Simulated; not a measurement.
# P_Al (0) in a 64-atom cell of AlP (F-43m)

Aim: the structure, spin and electronic states of P_Al in AlP (F-43m) with charge 0. The model is a cell of 64 host atoms with 1 Al taken out and 1 P put in.

Calculated with an electronic-structure code; plane-wave PAW DFT, HSE06; relaxation and single points of a defect supercell.

In doubt: the hybrid run may have settled on a false gap or state, so the values of those runs are not to be relied on; a hybrid run on one k-point, which bears on gaps, levels and energies.

## (1) The structure

The cell holds 64 atoms: 31 Al and 33 P. Its edges and angles: a = 10.867 Å, b = 10.867 Å, c = 10.867 Å, α = 90.0°, β = 90.0°, γ = 90.0°. It derives from AlP (space group F-43m). Nearest the centre at fractional (0.500, 0.500, 0.500): P57 at 0.00 Å, P8 at 2.35 Å, P46 at 2.35 Å, P31 at 2.35 Å, P53 at 2.35 Å, Al58 at 3.84 Å, Al60 at 3.84 Å, Al59 at 3.84 Å.

Structure file:

```xyz
64
Lattice="10.8675 0.0000 0.0000 0.0000 0.0000 -10.8675 0.0000 10.8675 0.0000" Properties=species:S:1:pos:R:3 pbc="T T T"
Al    0.0000    0.0000    0.0000
Al    0.0000    2.7169   -2.7169
Al    2.7169    2.7169    0.0000
Al    2.7169    0.0000   -2.7169
P     1.3584    4.0753   -1.3584
P     1.3584    1.3584   -4.0753
P     4.0753    1.3584   -1.3584
P     4.0753    4.0753   -4.0753
Al    0.0000    5.4337    0.0000
Al    0.0000    8.1506   -2.7169
Al    2.7169    8.1506    0.0000
Al    2.7169    5.4337   -2.7169
P     1.3584    9.5091   -1.3584
P     1.3584    6.7922   -4.0753
P     4.0753    6.7922   -1.3584
P     4.0753    9.5091   -4.0753
Al    0.0000    0.0000   -5.4337
Al    0.0000    2.7169   -8.1506
Al    2.7169    2.7169   -5.4337
Al    2.7169    0.0000   -8.1506
P     1.3584    4.0753   -6.7922
P     1.3584    1.3584   -9.5091
P     4.0753    1.3584   -6.7922
P     4.0753    4.0753   -9.5091
Al    0.0000    5.4337   -5.4337
Al    0.0000    8.1506   -8.1506
Al    2.7169    8.1506   -5.4337
Al    2.7169    5.4337   -8.1506
P     1.3584    9.5091   -6.7922
P     1.3584    6.7922   -9.5091
P     4.0753    6.7922   -6.7922
P     4.0753    9.5091   -9.5091
Al    5.4337    0.0000    0.0000
Al    5.4337    2.7169   -2.7169
Al    8.1506    2.7169    0.0000
Al    8.1506    0.0000   -2.7169
P     6.7922    4.0753   -1.3584
P     6.7922    1.3584   -4.0753
P     9.5091    1.3584   -1.3584
P     9.5091    4.0753   -4.0753
Al    5.4337    5.4337    0.0000
Al    5.4337    8.1506   -2.7169
Al    8.1506    8.1506    0.0000
Al    8.1506    5.4337   -2.7169
P     6.7922    9.5091   -1.3584
P     6.7922    6.7922   -4.0753
P     9.5091    6.7922   -1.3584
P     9.5091    9.5091   -4.0753
Al    5.4337    0.0000   -5.4337
Al    5.4337    2.7169   -8.1506
Al    8.1506    2.7169   -5.4337
Al    8.1506    0.0000   -8.1506
P     6.7922    4.0753   -6.7922
P     6.7922    1.3584   -9.5091
P     9.5091    1.3584   -6.7922
P     9.5091    4.0753   -9.5091
P     5.4337    5.4337   -5.4337
Al    5.4337    8.1506   -8.1506
Al    8.1506    8.1506   -5.4337
Al    8.1506    5.4337   -8.1506
P     6.7922    9.5091   -6.7922
P     6.7922    6.7922   -9.5091
P     9.5091    6.7922   -6.7922
P     9.5091    9.5091   -9.5091
```

The host's dielectric constants go in as inputs: 8.28 for the electrons alone, 10.40 with the ions, computed on the host (DFPT, PBEsol, on the LDA cell), and a cell off the functional's own equilibrium shifts the ionic part.

The cell's shortest repeat is 10.9 Å.

The total moment is held at 2 μB.

## (2) Relaxing the atoms, HSE06

Random displacements of about 0.05 Å break the site symmetry at the start, so that the relaxation can reach a distorted minimum if there is one. Forces are taken at the zone centre alone. The moment is locked at 2 μB to get this spin state; other moments, where tried, are runs of their own.

The input, q0_M2.relax_smeared/input.yaml:

```yaml
crystal:
  lattice:
    - [5.43374917, 0.0, 0.0]
    - [0.0, 0.0, -5.43374917]
    - [0.0, 5.43374917, 0.0]
  atoms:
    - { symbol: Al, position: [0.0, 0.0, 0.0] }
    - { symbol: Al, position: [0.0, 0.5, 0.5] }
    - { symbol: Al, position: [0.5, 0.0, 0.5] }
    - { symbol: Al, position: [0.5, 0.5, 0.0] }
    - { symbol: P, position: [0.25, 0.25, 0.75] }
    - { symbol: P, position: [0.25, 0.75, 0.25] }
    - { symbol: P, position: [0.75, 0.25, 0.25] }
    - { symbol: P, position: [0.75, 0.75, 0.75] }
  supercell: [2, 2, 2]
  defects: [{ substitution: { at: 56, symbol: P } }]
basis:
  ecutwfc: 420
  xc_grid: 2
hamiltonian:
  xc: hse06
kpoints:
  mp_grid: { grid: [1, 1, 1] }
magnetization:
  spin_polarized: true
  initial_magnetization: 2
  spin_locking: { lock_magnetization: hard }
scf:
  occupations: { method: fermi_dirac, width: 0.01 }
  max_iter: 80
output:
  forces: true
  charged_corrections: { epsilon: 8.28, static_epsilon: 10.4 }
relax:
  f_tol: 0.01
  max_steps: 80
  random_displacement: { amplitude: 0.05, seed: 7520 }
checkpoint:
  write: "../q0_M2.relax_smeared.run"
  compress: false
  write_wavefunctions: true
  write_every: 100000
```

Started as:

```console
$ dft run input.yaml --threads 4 --pin off --max-ram 11304MiB --backend cpu --events-out ev --progress --plain --runs-dir out
```

Numbers of over 12 decimals in the logs are rounded to 6 here.

Log:

```text
[... repeated set-up lines and file paths are left out, and long positions are rounded to six places ...]
exact exchange: scf.exx.singularity resolves to wigner_seitz, which cuts the screened interaction at the faces of the exchange supercell's Wigner-Seitz cell, so that each pair interacts once, at the shortest of its separations (the periodic images that this [...]
Engine: dft, aarch64-unknown-linux-gnu
Pseudopotentials: kind: paw
Pseudopotential: Al, paw, valence charge 3, recommended cutoff 420 eV (normal), Al.paw
Pseudopotential: P, paw, valence charge 5, recommended cutoff 420 eV (normal), P.paw
Functional definition: HSE06
  parameter a = 0.25
  parameter omega = 0.11/bohr
  exchange = pbe_x - a*pbe_x_sr(omega) + a*exact_x_sr(omega)
  correlation = pbe_c
Crystal: 64 atoms, lattice volume = 1283.479 Å³
Basis set: ecut = 420 eV, 25173 PW (Γ), exchange–correlation on 150×150×150 points (8 copies of the dense FFT grid, shifted against one another)
Bands: 194, of which v1, the nominal top of the filled ones, is band 129 counted from 1 (128 counted from 0)
Symmetry: 1 space group operations
k-points: 1
Non-local potential: Al, projectors of the file, l = 0: 2, l = 1: 2, l = 2: 1
Non-local potential: P, projectors of the file, l = 0: 2, l = 1: 2, l = 2: 2
PAW form: soft (Blöchl's): semilocal exchange-correlation on the pseudo side does not see the compensation charge
PAW frozen core: Al, regenerated for the run's functional, and the local potential with it (the file was generated under x = pbe(κ = 0.804, μ = 0.219515), c = pbe(β = 0.066725))
PAW frozen core: P, regenerated for the run's functional, and the local potential with it (the file was generated under x = pbe(κ = 0.804, μ = 0.219515), c = pbe(β = 0.066725))
PAW one-centre angular grid: Al, 110 points (default); XC on 64 Gauss nodes
PAW one-centre angular grid: P, 110 points (default); XC on 64 Gauss nodes
Initial density: superposition of atomic densities (chi_scale 0.1, normalization cell)
Starting moments: Σ|m| = 2 μB on 64 of 64 sites
Initial wavefunctions: pseudopotential atomic-orbital guess
Functional: x = pbe(κ = 0.804, μ = 0.219515), c = pbe(β = 0.066725), warm-up for x = pbe(κ = 0.804, μ = 0.219515) + 0.25 (exact − pbe) at short range (hse, ω = 0.207870 Å⁻¹), c = pbe(β = 0.066725); [...]
iter 1 solved again at ethr=1.72e-2 eV; its pass at ethr=1.00e-1 eV (dr2=4.44e1 eV) is discarded
SCF iter   1: F=—  HF=-41644.300940 eV  |F-HF|=—  |Δ(HF+E_count)|=         —  Δρ=2.50e-2 (↑2.41e-2 ↓2.50e-2)  dr2=4.45e1  dr2_m=2.54e-2  M=2.000 μB ∫|m|=2.000 μB  β_m=0.30  ethr=1.72e-2  ⟨swp⟩=3.0  Hψ=2260  notcnv=0
preconditioner: auto → Kerker (q_TF=auto, 2.088 Å⁻¹)  [metal: Δε(μ)=0.005 eV  Ē_g=8.943 eV  σ=0.010 eV  W_gap=0.13  n_scr=202 (ndim 8)  ℏωp=16.6 eV  f_vac=0.000  D(μ)=49.64/eV (n_scr^D=388)]
spin=Collinear: Kerker preconditioning applied to the charge; magnetization (m = ρ↑ − ρ↓) channel mixes plain (no charge-response kernel on spin).
SCF iter   2: F=—  HF=-41638.441642 eV  |F-HF|=—  |Δ(HF+E_count)|=    5.86e0  Δρ=1.90e-2 (↑1.82e-2 ↓1.90e-2)  dr2=2.51e1  dr2_m=1.45e-2  M=2.000 μB ∫|m|=2.003 μB  β_m=0.65  ethr=1.72e-2  ⟨swp⟩=2.0  Hψ=776  notcnv=0
iter 3 solved again at ethr=1.81e-4 eV; its pass at ethr=9.74e-3 eV (dr2=4.68e-1 eV) is discarded
SCF iter   3: F=—  HF=-41632.160703 eV  |F-HF|=—  |Δ(HF+E_count)|=    6.28e0  Δρ=3.10e-3 (↑3.10e-3 ↓3.04e-3)  dr2=5.07e-1  dr2_m=8.87e-4  M=2.000 μB ∫|m|=2.115 μB  β_m=0.82  ethr=1.81e-4  ⟨swp⟩=9.0  Hψ=2384  notcnv=0  defer=20
SCF iter   4: F=—  HF=-41632.273929 eV  |F-HF|=—  |Δ(HF+E_count)|=   1.13e-1  Δρ=9.17e-4 (↑9.17e-4 ↓9.14e-4)  dr2=1.19e-1  dr2_m=1.27e-4  M=2.000 μB ∫|m|=2.145 μB  β_m=0.91  ethr=1.81e-4  ⟨swp⟩=4.5  Hψ=951  notcnv=0  defer=18
SCF iter   5: F=—  HF=-41632.294342 eV  |F-HF|=—  |Δ(HF+E_count)|=   2.04e-2  Δρ=3.68e-4 (↑3.68e-4 ↓3.39e-4)  dr2=1.65e-2  dr2_m=3.89e-5  M=2.000 μB ∫|m|=2.165 μB  β_m=0.95  ethr=4.59e-5  ⟨swp⟩=6.0  Hψ=987  notcnv=0  defer=20
SCF iter   6: F=—  HF=-41632.296238 eV  |F-HF|=—  |Δ(HF+E_count)|=   1.90e-3  Δρ=1.18e-4 (↑1.18e-4 ↓1.17e-4)  dr2=1.53e-3  dr2_m=2.79e-6  M=2.000 μB ∫|m|=2.168 μB  β_m=0.98  ethr=6.39e-6  ⟨swp⟩=6.5  Hψ=1279  notcnv=0  defer=20
SCF iter   7: F=—  HF=-41632.296164 eV  |F-HF|=—  |Δ(HF+E_count)|=   7.42e-5  Δρ=3.59e-5 (↑3.55e-5 ↓3.59e-5)  dr2=3.06e-4  dr2_m=1.69e-7  M=2.000 μB ∫|m|=2.168 μB  β_m=0.99  ethr=5.91e-7  ⟨swp⟩=4.0  Hψ=731  notcnv=0  defer=19
SCF iter   8: F=—  HF=-41632.296192 eV  |F-HF|=—  |Δ(HF+E_count)|=   2.75e-5  Δρ=2.37e-5 (↑2.37e-5 ↓2.20e-5)  dr2=6.30e-5  dr2_m=2.91e-7  M=2.000 μB ∫|m|=2.168 μB  β_m=0.99  ethr=1.18e-7  ⟨swp⟩=5.0  Hψ=950  notcnv=0  defer=18
SCF iter   9: F=—  HF=-41632.296190 eV  |F-HF|=—  |Δ(HF+E_count)|=   1.33e-6  Δρ=9.29e-6 (↑9.29e-6 ↓5.42e-6)  dr2=1.06e-5  dr2_m=1.69e-7  M=2.000 μB ∫|m|=2.168 μB  β_m=1.00  ethr=2.44e-8  ⟨swp⟩=4.0  Hψ=705  notcnv=0  defer=11
SCF iter  10: F=—  HF=-41632.296192 eV  |F-HF|=—  |Δ(HF+E_count)|=   1.61e-6  Δρ=6.43e-6 (↑6.43e-6 ↓4.99e-6)  dr2=4.25e-6  dr2_m=3.95e-8  M=2.000 μB ∫|m|=2.168 μB  β_m=1.00  ethr=4.11e-9  ⟨swp⟩=5.0  Hψ=932  notcnv=0  defer=11
SCF iter  11: F=—  HF=-41632.296191 eV  |F-HF|=—  |Δ(HF+E_count)|=   6.49e-7  Δρ=2.02e-6 (↑2.02e-6 ↓1.98e-6)  dr2=7.24e-7  dr2_m=5.80e-10  M=2.000 μB ∫|m|=2.168 μB  β_m=1.00  ethr=1.65e-9  ⟨swp⟩=4.5  Hψ=873  notcnv=0  defer=8
SCF iter  12: F=—  HF=-41632.296191 eV  |F-HF|=—  |Δ(HF+E_count)|=   1.28e-7  Δρ=1.62e-6 (↑1.62e-6 ↓9.09e-7)  dr2=9.32e-8  dr2_m=8.98e-9  M=2.000 μB ∫|m|=2.168 μB  β_m=1.00  ethr=2.81e-10  ⟨swp⟩=4.0  Hψ=852  notcnv=0  defer=5
SCF iter  13: F=—  HF=-41632.296191 eV  |F-HF|=—  |Δ(HF+E_count)|=   8.63e-8  Δρ=9.87e-7 (↑9.87e-7 ↓3.67e-7)  dr2=3.03e-8  dr2_m=3.15e-9  M=2.000 μB ∫|m|=2.168 μB  β_m=1.00  ethr=3.61e-11  ⟨swp⟩=5.0  Hψ=929  notcnv=0  defer=4
SCF iter  14: F=—  HF=-41632.296191 eV  |F-HF|=—  |Δ(HF+E_count)|=   2.02e-8  Δρ=4.73e-7 (↑4.73e-7 ↓1.53e-7)  dr2=1.00e-8  dr2_m=6.48e-10  M=2.000 μB ∫|m|=2.168 μB  β_m=1.00  ethr=1.17e-11  ⟨swp⟩=5.0  Hψ=919  notcnv=0  defer=5
SCF iter  15: F=—  HF=-41632.296191 eV  |F-HF|=—  |Δ(HF+E_count)|=   4.23e-9  Δρ=1.44e-7 (↑1.44e-7 ↓1.36e-7)  dr2=2.22e-9  dr2_m=1.32e-11  M=2.000 μB ∫|m|=2.168 μB  β_m=1.00  ethr=3.89e-12  ⟨swp⟩=5.0  Hψ=987  notcnv=0  defer=4
SCF iter  16: F=-41632.296191 eV  HF=-41632.296191 eV  |F-HF|=3.64e-11  |Δ(HF+E_count)|=  2.91e-10  Δρ=2.92e-8 (↑2.92e-8 ↓2.58e-8)  dr2=1.10e-10  dr2_m=1.03e-12  M=2.000 μB ∫|m|=2.168 μB  ethr=1.14e-12 (applied; sched 1.00e-12)  ⟨swp⟩=20.0  Hψ=877  notcnv=4
SCF 1 converged in 16 iterations: F = -41632.296191 eV  dr2 = 1.10e-10
[...]
iter 1 solved again at ethr=3.09e-7 eV; its pass at ethr=1.00e-1 eV (dr2=7.96e-4 eV) is discarded
SCF iter   1: F=—  HF=-41665.998683 eV  |F-HF|=—  |Δ(HF+E_count)|=         —  Δρ=5.00e-5 (↑5.00e-5 ↓4.81e-5)  dr2=2.14e-4  dr2_m=4.57e-6  M=2.000 μB ∫|m|=2.236 μB  β_m=0.30  ethr=3.09e-7  ⟨swp⟩=9.0  Hψ=2015  notcnv=0
SCF iter   2: F=—  HF=-41665.999292 eV  |F-HF|=—  |Δ(HF+E_count)|=   6.09e-4  Δρ=4.69e-5 (↑4.69e-5 ↓4.37e-5)  dr2=1.06e-4  dr2_m=4.39e-6  M=2.000 μB ∫|m|=2.236 μB  β_m=0.34  ethr=5.33e-8  ⟨swp⟩=4.5  Hψ=914  notcnv=0
SCF iter   3: F=—  HF=-41665.999297 eV  |F-HF|=—  |Δ(HF+E_count)|=   4.88e-6  Δρ=3.47e-5 (↑3.47e-5 ↓2.95e-5)  dr2=3.54e-5  dr2_m=2.98e-6  M=2.000 μB ∫|m|=2.236 μB  β_m=0.47  ethr=3.87e-8  ⟨swp⟩=3.5  Hψ=675  notcnv=0  defer=10
SCF iter   4: F=—  HF=-41665.999293 eV  |F-HF|=—  |Δ(HF+E_count)|=   3.39e-6  Δρ=1.41e-5 (↑1.41e-5 ↓1.18e-5)  dr2=7.83e-6  dr2_m=7.29e-7  M=2.000 μB ∫|m|=2.237 μB  β_m=0.48  ethr=1.35e-8  ⟨swp⟩=6.0  Hψ=783  notcnv=0
SCF iter   5: F=—  HF=-41665.999293 eV  |F-HF|=—  |Δ(HF+E_count)|=   2.79e-8  Δρ=7.27e-6 (↑7.27e-6 ↓5.59e-6)  dr2=1.86e-6  dr2_m=2.63e-7  M=2.000 μB ∫|m|=2.237 μB  β_m=0.50  ethr=2.90e-9  ⟨swp⟩=4.0  Hψ=744  notcnv=0  defer=5
SCF iter   6: F=—  HF=-41665.999294 eV  |F-HF|=—  |Δ(HF+E_count)|=   1.13e-7  Δρ=3.22e-6 (↑3.22e-6 ↓2.85e-6)  dr2=4.61e-7  dr2_m=7.39e-8  M=2.000 μB ∫|m|=2.237 μB  β_m=0.50  ethr=6.98e-10  ⟨swp⟩=5.0  Hψ=770  notcnv=0  defer=5
SCF iter   7: F=—  HF=-41665.999294 eV  |F-HF|=—  |Δ(HF+E_count)|=   1.07e-7  Δρ=2.01e-6 (↑2.01e-6 ↓1.41e-6)  dr2=1.92e-7  dr2_m=2.88e-8  M=2.000 μB ∫|m|=2.237 μB  β_m=0.45  ethr=1.73e-10  ⟨swp⟩=4.5  Hψ=790  notcnv=0  defer=2
iter 8 solved again at ethr=4.50e-12 eV; its pass at ethr=7.14e-11 eV (dr2=1.16e-8 eV) is discarded
SCF iter   8: F=-41665.999294 eV  HF=-41665.999294 eV  |F-HF|=1.72e-8  |Δ(HF+E_count)|=   6.09e-9  Δρ=1.24e-6 (↑1.24e-6 ↓9.56e-7)  dr2=1.25e-8  dr2_m=1.24e-8  M=2.000 μB ∫|m|=2.237 μB  ethr=4.50e-12  ⟨swp⟩=4.0  Hψ=1435  notcnv=0
SCF 18 converged in 8 iterations: F = -41665.999294 eV  dr2 = 1.25e-8
  Residual-converged pass: ⟨swp⟩=2.0  Hψ=487  notcnv=0  max |occ|·‖R‖ = 6.2e-6 eV (tolerance 6.7e-6 eV)  dr2=1.25e-8  dr2_m=1.24e-8  dr2_onsite=1.10e-9  max |Δocc| = 1.0e-18
hybrid outer 1: dexx = +7.525e-4 eV, tail = 1.55e-7 eV
SCF iter   1: F=—  HF=-41665.999291 eV  |F-HF|=—  |Δ(HF+E_count)|=         —  Δρ=1.42e-6 (↑1.42e-6 ↓1.03e-6)  dr2=1.69e-8  dr2_m=1.43e-8  M=2.000 μB ∫|m|=2.237 μB  β_m=0.30  ethr=3.00e-10  ⟨swp⟩=13.0  Hψ=1502  notcnv=0
SCF iter   2: F=-41665.999291 eV  HF=-41665.999291 eV  |F-HF|=1.46e-8  |Δ(HF+E_count)|=   1.37e-8  Δρ=1.08e-6 (↑1.08e-6 ↓7.91e-7)  dr2=6.34e-9  dr2_m=8.58e-9  M=2.000 μB ∫|m|=2.237 μB  ethr=6.44e-12  ⟨swp⟩=3.0  Hψ=695  notcnv=0
SCF 19 converged in 2 iterations: F = -41665.999291 eV  dr2 = 6.34e-9
  Residual-converged pass: ⟨swp⟩=2.5  Hψ=647  notcnv=0  max |occ|·‖R‖ = 2.1e-6 eV (tolerance 2.8e-6 eV)  dr2=6.42e-9  dr2_m=8.62e-9  dr2_onsite=7.92e-10  max |Δocc| = 4.4e-20
hybrid outer 2: dexx = +3.099e-9 eV, tail = 3.14e-8 eV, Δε = 4.63e-5 eV (about 4.32e-5 eV left of the loop's levels), ΔF = 3.44e-4 eV/Å (tail 8.50e-4)
the filled states extend beyond the cell (their overlap across the Brillouin zone is 0.244, against 0 in a metal and nearly 1 for localised states). With one k-point a hybrid's gap, moments and forces can then be wrong. [...]
this state was not tested for a lower state beside it, because the functional holds exact exchange (a hybrid, or Hartree-Fock), whose exchange loop this test does not read (fock_operator); [...]
relax step   9: F+E_penalty+E_count = -41665.99929071 eV  Δ(F+E_penalty+E_count) = -8.339e-5 eV  max|allowed force component| = 1.666e-3 eV/Å  Δτ_max = 0.0049 Å  (10 SCF iters, accepted)
hybrid SCF converged: 2 outer / 10 inner (+0 warm-up), last move |dexx| = 3.10e-9 eV, tail = 3.14e-8 eV
Magnetization: 2.0000 μB (130.0000 up, 128.0000 down)
Absolute magnetization: 2.2434 μB (∫|ρ↑−ρ↓|, with the PAW one-centre terms)
Spin contamination: 0.0071 ħ² per cell (⟨S²⟩ above its minimum at these occupations)
Per-site moments (μB) at R_I (Å): [(0.00132057, 0.969581), (0.001559, 0.969262), (0.00108119, 0.969375), [... 61 left out ...]
Free energy (F): -41665.999291 eV
Harris-Foulkes:  -41665.999291 eV  (|F-HF|=1.46e-8)
Internal energy: -41665.999291 eV  (E = F + TS)
E sigma→0 (E₀):  -41665.999291 eV
Fermi energy:    6.594330 (↑ 6.649508, ↓ 5.760469) eV
--- Per-component energies (eV) ---
  E_band       = -54.677498
  E_kinetic    = 3077.675929
  E_local      = -2679.313485  (includes V_loc(G=0)·N_el)
  E_nonlocal   = 1428.118315
  E_hartree    = 826.362318
  E_xc         = -2679.975430
  E_vxc        = -2388.072586  (∫ρ·V_xc dr)
  E_exx        = -385.758031  (= α·E_x^exact, valence–valence)
  E_paw        = -33524.562212  (= ΣΔE_a)
  E_vpaw       = -374.294498  (= ΣTr[D̂ρ^β])
  E_aug_tail   = 0.000041  (compensation charges beyond the density's cutoff)
  E_ewald      = -7724.659927
  E_core_change = -3.886809  (= ΣΔE_core)
  E_smearing   = -0.000000  (= −TS)
  E_closure    = -0.000001  (closes the sum)
  Σ components = -41665.999291   (vs F -41665.999291, Δ=0.00e0)
--- Forces (eV/Å), atoms counted from 1 ---
  atom   1  Al    -0.00016268     0.00000718    -0.00040593
  atom   2  Al    -0.00042602    -0.00012934     0.00014359
  [... 5 atoms left out ...]
  atom   8  P     -0.00103157    -0.00088554     0.00093648
  [... 3 atoms left out ...]
  atom  12  Al     0.00030823    -0.00059621    -0.00043617
  [... 6 atoms left out ...]
  atom  19  Al     0.00047324     0.00100042    -0.00051825
  [... 7 atoms left out ...]
  atom  27  Al    -0.00046470     0.00110798     0.00001085
  [... 3 atoms left out ...]
  atom  31  P     -0.00068939     0.00062102    -0.00032477
  [... 10 atoms left out ...]
  atom  42  Al    -0.00093260     0.00004323    -0.00020907
  [... 1 atom left out ...]
  atom  44  Al     0.00020354    -0.00110244     0.00034811
  [... 1 atom left out ...]
  atom  46  P     -0.00108794     0.00008405    -0.00085109
  [... 6 atoms left out ...]
  atom  53  P      0.00099299    -0.00106370    -0.00136065
  [... 3 atoms left out ...]
  atom  57  P      0.00038517     0.00109211     0.00034566
  [... 7 atoms left out ...]
  max |Σ_I F_I| component: 5.16e-5 eV/Å
--- Band table (eV) ---
  k-point 0 ↑: bands = ["-9.5357", "-7.8999", "-7.2324", "-7.2324", [... 168 left out ...] "10.3644", "10.3871", "10.3871", "10.4407"]
  k-point 0 ↓: bands = ["-9.2404", "-7.8671", "-7.1525", "-7.1525", [... 168 left out ...] "10.4073", "10.4101", "10.4101", "10.5031"]
  guard bands above this table: 18 of the run's 194 bands. The solve was not asked for them (output.publish_guard_bands: true or output.eigenvalues: true publishes all)
--- Relaxed structure (9 steps of the walk, 8 accepted, 0 SCFs on fresh bases) ---
  F+E_penalty+E_count = -41665.99929071 eV   max|allowed force component| = 1.666e-3 eV/Å
  atoms:
    - { symbol: Al, position: [-9.343174681216575e-5, 5.526994741083655e-5, 0.000216] }
    - { symbol: Al, position: [7.797319576474119e-5, 0.249628, 0.250433] }
    [... 5 atoms left out ...]
    - { symbol: P, position: [0.376907, 0.377707, 0.377212] }
    [... 3 atoms left out ...]
    - { symbol: Al, position: [0.251200, 0.249124, 0.502659] }
    [... 6 atoms left out ...]
    - { symbol: Al, position: [0.250174, 0.502838, 0.250479] }
    [... 7 atoms left out ...]
    - { symbol: Al, position: [0.251212, 0.497620, 0.751137] }
    [... 3 atoms left out ...]
    - { symbol: P, position: [0.376908, 0.623060, 0.622561] }
    [... 10 atoms left out ...]
    - { symbol: Al, position: [0.499643, 0.250512, 0.749758] }
    [... 1 atom left out ...]
    - { symbol: Al, position: [0.749460, 0.250509, 0.499946] }
    [... 1 atom left out ...]
    - { symbol: P, position: [0.620602, 0.379377, 0.620889] }
    [... 6 atoms left out ...]
    - { symbol: P, position: [0.622258, 0.623049, 0.377227] }
    [... 3 atoms left out ...]
    - { symbol: P, position: [0.492169, 0.507789, 0.492472] }
    [... 7 atoms left out ...]
```

The job ended after 18 min (4 threads of Arm Neoverse V1, shared host; peak memory 2.7 GiB; 72 min of CPU time).

The steps of the relaxation:

```tsv
step	energy less that of the first step (eV)	largest force component (eV/Å)
1	0.0000	1.1062
2	-1.0350	0.3989
3	-1.0992	0.7048
4	-1.1688	0.0920
5	-1.1688	0.0887
6	-1.1716	0.0414
7	-1.1719	0.0141
8	-1.1716	0.0209
9	-1.1720	0.0017
```

Relaxation step 8 was tried and not accepted.

The atoms that moved most (Å, from the sites as typed, ahead of the random displacement, the mean shift of all atoms taken out):

```tsv
atom	dx	dy	dz	length
P57	-0.084	-0.084	-0.084	0.146
P46	-0.047	-0.047	-0.047	0.082
P53	-0.029	0.022	0.022	0.042
P31	0.022	-0.029	0.022	0.042
P8	0.021	0.021	-0.029	0.042
Al51	0.010	0.014	0.026	0.032
Al34	0.026	0.014	0.010	0.031
Al60	0.010	0.026	0.014	0.031
```

The largest force component ends at 0.0017 eV/Å, within the tolerance of 0.01 eV/Å. The energy fell by 1.17 eV, counted from the randomly displaced start.

Neighbours of P57 at the end:

```tsv
atom	distance (Å)
P53	2.266
P8	2.266
P31	2.266
P46	2.417
Al50	3.720
Al19	3.720
Al28	3.720
Al34	3.843
Al51	3.843
Al27	3.843
Al58	3.843
Al12	3.843
Al60	3.844
```

(Continued in part 2 of 2.)

[Logs are printed without paths, hosts, clocks, repeated set-up lines and the standing remarks that a program may print on its own settings, such as how far it seeks lower states.]

[Hosts, paths, dates, database ids (printed as entryN), source tags and the programs' standing remarks are cut or masked in the printed files.]

[A defect's name tells the site on which it was built; relaxed atoms can leave that site.]

[For some hosts the program warned that the k-mesh of the response run may be too coarse for force constants and the static dielectric constant; such warnings are not shown here.]
